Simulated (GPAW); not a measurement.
Planning a run of GPAW 26.7.0 on WS2 (Tungstenite). The input:

```python
import json
import numpy as np
from gpaw.mpi import world
from gpaw import GPAW

calc = GPAW('gs.gpw').fixed_density(kpts={'size': (8, 8, 8), 'gamma': True},
    nbands=70,
    convergence={'bands': 60},
    txt='nscf.txt')
calc.write('full.gpw', mode='all')
res = {}
kpts = calc.get_ibz_k_points()
res['kpts'] = kpts
res['eigenvalues'] = [calc.get_eigenvalues(kpt=k) for k in range(len(kpts))]
res['n_electrons'] = calc.get_number_of_electrons()

if world.rank == 0:
    with open('result.json', 'w') as f:
        json.dump(res, f, default=lambda x: x.tolist())
```

```sh
mpirun -n 4 gpaw python run.py
```

The stored states that it reads are on a 8×8×8 mesh. It takes space group R3m (No. 160, trigonal). The conventional cell has a = 3.158 Å, b = 3.158 Å, c = 18.490 Å, α = 90.00°, β = 90.00°, γ = 120.00°. Nearest to W lie 6 S at 2.39 to 2.42 Å. Nearest to S lie 3 W at 2.39 Å. Nearest to S lie 3 W at 2.42 Å. Farther neighbours and most contacts between anions are not listed.

Question: How long will it take on 4 MPI ranks of Intel Xeon 6975P-C (Granite Rapids), shared host, and how much memory?

It took 26 s; on shared hardware allow 13 s to 51 s. Peak host memory was 0.97 GiB.

[Paths, hosts, dates, memory and timing lines, banners, echoed tables and standing remarks are left out of the program output.]

[Logs are printed without paths, hosts, clocks, repeated set-up lines and the standing remarks that a program may print on its own settings, such as how far it seeks lower states.]

[Runs of the session that timed out or met a known fault of the program may be left out.]

[Hosts, paths, dates, database ids (printed as entryN), source tags and the programs' standing remarks are cut or masked in the printed files.]
